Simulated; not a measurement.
# Optical spectrum of BeVCl2O (model structure), level by level, part 2 of 2

Settings are changed, step by step, from a base run on BeVCl2O (model structure). The cell was made here by substitution or stacking, whether or not such a phase is known.

DFT, PBE+U, plane-wave PAW, default files, scalar-relativistic, independent-particle optical response without local fields.

So far. Step 4 (Biaxial strain, x +2.0 %, y +2.0 %): The static polarisability goes from 1.34 to 1.31 Å, the least direct gap goes from 2.56 to 2.50 eV, the onset goes from 3.75 to 3.83 eV and the strongest peak goes from 7.96 to 7.71 eV, at about the same cost. Step 5 (Uniaxial strain, x +2.0 %): The static polarisability goes from 1.34 to 1.32 Å, the least direct gap goes from 2.56 to 2.49 eV, the onset goes from 3.75 to 3.87 eV and the strongest peak goes from 7.96 to 7.87 eV, at about the same cost.

## (7) Coarser mesh, 4×6×1 (continued)

The absorbance of the free sheet, E ∥ x has structure finer than the step of the table below, so its rows give means over 0.5 eV, whole bins alone (the curve runs from 0 to 12 eV). Peaks (eV: height): base run 7.95: 13.6; coarser mesh, 4×6×1 7.95: 13.6.

The runs together, line E ∥ x. Absorbance of the free sheet, E ∥ x against photon energy; means over each step:

```tsv
photon energy (eV)	base run (%)	coarser mesh, 4×6×1 (%)
2.0	0	0
2.5	0.179	0.179
3.0	0.429	0.429
3.5	0.440	0.440
4.0	0.717	0.718
4.5	0.493	0.493
5.0	2.08	2.08
5.5	2.50	2.50
6.0	5.26	5.26
6.5	5.54	5.54
7.0	7.46	7.46
7.5	8.71	8.71
8.0	11.1	11.1
8.5	7.32	7.32
9.0	7.17	7.17
9.5	7.74	7.74
10.0	9.43	9.43
10.5	9.72	9.71
11.0	10.1	10.1
11.5	9.40	9.40
```

The static polarisability stays at 1.34 Å, the least direct gap stays at 2.56 eV, the onset stays at 3.75 eV and the strongest peak stays at 7.96 eV, in 40 % of the base run's time.

## (8) Functional PBEsol

The cell stays as it is, so only the potential changes with the functional.

This step: DFT, PBEsol+U, plane-wave PAW, default files, scalar-relativistic, independent-particle optical response without local fields.

The input, input.yaml:

```yaml
crystal:
  lattice:
    - [4.4620052345, 0.0, 0.0]
    - [0.0, 3.1528136512, 0.0]
    - [0.0, 0.0, 29.904730319]
  atoms:
    - { symbol: V, position: [0.5119814987, 0.0, 0.3309074086], spin: 2.0 }
    - { symbol: Cl, position: [0.5059231627, 0.5, 0.3901926334] }
    - { symbol: Cl, position: [0.4398811627, 0.5, 0.2652939803] }
    - { symbol: O, position: [-0.0059889207, 0.0, 0.3164742979] }
    - { symbol: Be, position: [0.0455635866, 0.5, 0.306301002] }
  periodic: [true, true, false]
magnetization:
  spin_polarized: true
kpoints:
  mp_grid: { grid: [6, 8, 1] }
scf:
  occupations: { method: gaussian, width: 0.02 }
hamiltonian:
  xc: pbesol
  pseudopotentials: { kind: paw }
  hubbard: [{ species: V, l: d, u_eff: 3.25 }]
output:
  optics:
    e_range: [0, 12]
    de: 0.05
    sigma: 0.1
    nscf_kmesh: { grid: [8, 12, 1] }
    bands: { spectra_wanted_up_to: 12 }
```

Run with:

```sh
$ dft run input.yaml --threads 4 --pin off --max-ram 8192MiB --backend cpu --events-out ev --progress --plain --runs-dir out
```

Numbers of over 12 decimals in the logs are rounded to 6 here.

The log of the run:

```text
[...]
Crystal: 5 atoms, lattice volume = 439.904 Å³
Basis set: ecut = 420 eV, 8601 PW (Γ)
Bands: 24, of which v1, the nominal top of the filled ones, is band 18 counted from 1 (17 counted from 0)
[...]
k-points: 20 of 48 (time reversal used)
[...]
SCF 1 converged in 22 iterations: F = -5661.044266 eV  dr2 = 1.75e-13
[...]
SCF converged after 22 iterations
Magnetization: 3.0000 μB (19.0000 up, 16.0000 down)
[...]
Free energy (F): -5661.044266 eV
[...]
Fermi energy:    -4.582228 eV
[...]
(head of the table of spectra)
# eps_inf(xx yy zz) = 1.556666 1.624839 1.583197
# eps_inf_bands = all
# eps_inf_summed_bands(xx yy zz) = 1.534910 1.605940 1.561832
# eps_inf_completed(xx yy zz) = 1.556666 1.624839 1.583197
# k_sum = mesh_cells
# eps2_relative_error = 0.0007
# eps_inf_relative_error = 0.0055
# f_sum_n_eff(xx yy zz) = 20.326945 21.314167 20.124647 of n_electrons = 35.000000
# f_sum_n_eff_momentum_only(xx yy zz) = 22.020710 22.750527 22.113476
# n_bands = 68
# n_bands_set_by = photon_energy
# valid_up_to_ev = 15.734426
# evaluated_top_ev = 84.100000
# all_electron_strengths = true
# band_completion = completed
# lanczos_steps = 8
# wanted_up_to_ev = 12.000000
# change_inside_cells = 0.0008 (estimated)
```

Wall time 4.9 min (4 threads of AMD EPYC 7R43, shared host); peak memory 2.6 GiB; 15 min of CPU time.

Numbers from this step:

- absolute magnetization: 3.116 μB
- site moments: 2.244, 0.008424, 0.002108, -0.002058, 0.005807 μB
- static polarisability along x: 1.385 Å
- onset (0.5 % absorbance, or the direct gap if higher): 3.603 eV
- strongest absorbance peak: 7.916 eV
- peak absorbance: 13.63 %
- least direct gap on the mesh: 2.371 eV
- spectra valid up to: 15.73 eV
- program's estimate of the k-sum error in Im epsilon: 0.07 %
- electrons in the f-sum: 20.33

The absorbance of the free sheet, E ∥ x has structure finer than the step of the table below, so its rows give means over 0.5 eV, whole bins alone (the curve runs from 0 to 12 eV). Peaks (eV: height): base run 7.95: 13.6; functional PBEsol 7.90: 13.6, 11.05: 10.6.

The runs together, line E ∥ x. The absorbance of the free sheet, E ∥ x by photon energy; means over each step:

```tsv
photon energy (eV)	base run (%)	functional PBEsol (%)
1.5	0	0
2.0	0	0.00152
2.5	0.179	0.373
3.0	0.429	0.441
3.5	0.440	0.523
4.0	0.717	0.680
4.5	0.493	0.579
5.0	2.08	2.49
5.5	2.50	2.87
6.0	5.26	5.49
6.5	5.54	5.78
7.0	7.46	7.72
7.5	8.71	8.73
8.0	11.1	11.0
8.5	7.32	7.32
9.0	7.17	7.27
9.5	7.74	7.89
10.0	9.43	9.56
10.5	9.72	9.78
11.0	10.1	10.2
11.5	9.40	9.37
```

The static polarisability goes from 1.34 to 1.39 Å, the least direct gap goes from 2.56 to 2.37 eV, the onset goes from 3.75 to 3.60 eV and the strongest peak goes from 7.96 to 7.92 eV, at about the same cost.

## (9) The ladder

Missteps, static runs and runs along another axis are left out of this table.

Times are for 4 threads of AMD EPYC 7R43, shared host. The series side by side:

```tsv
no.	run	static polarisability along x (Å)	least direct gap on the mesh (eV)	onset (0.5 % absorbance, or the direct gap if higher) (eV)	strongest absorbance peak (eV)	time	memory (GiB)
1	spectrum	1.338	2.557	3.753	7.961	5.1 min	2.6
2	biaxial strain, x +2.0 %, y +2.0 %	1.313	2.497	3.827	7.707	5.9 min	2.6
3	uniaxial strain, x +2.0 %	1.317	2.487	3.875	7.874	4.3 min	2.6
4	coarser mesh, 4×6×1	1.338	2.557	3.753	7.961	2 min	1.9
5	functional PBEsol	1.385	2.371	3.603	7.916	4.9 min	2.6
```

## (10) Outcome

```json
{
 "static polarisability along x": "1.34 Å",
 "onset (0.5 % absorbance, or the direct gap if higher)": "3.75 eV",
 "strongest absorbance peak": "7.96 eV",
 "peak absorbance": "13.6 %"
}
```

**Reading.** The static polarisability, missteps apart, moves most in “functional PBEsol” (+4 %), “biaxial strain, x +2.0 %, y +2.0 %” (-2 %) and “uniaxial strain, x +2.0 %” (-2 %). It changes by under 1 % in “coarser mesh, 4×6×1”. The absorbance passes 0.5 % only at 3.75 eV, 1.20 eV above the least direct gap: the lowest transitions are weak or forbidden for this polarisation, or few states take part. Across the runs of step 9 the static polarisability along x runs from 1.31 Å (biaxial strain, x +2.0 %, y +2.0 %) to 1.39 Å (functional PBEsol), while the wall time spans a factor of 2.9. Excitons and phonon-assisted transitions are missing, and so are local fields. In the base run ε includes the program's bounded estimate of what the bands above those summed add. The magnetic state comes from one start and need not be the lowest. In the base run the cell is 31.3 Å high, and the in-plane polarisability is (ε − 1) times that height over 4π; a run in another cell uses its own height.

[Logs are printed without paths, hosts, clocks, repeated set-up lines and the standing remarks that a program may print on its own settings, such as how far it seeks lower states.]

[Hosts, paths, dates, database ids (printed as entryN), source tags and the programs' standing remarks are cut or masked in the printed files.]
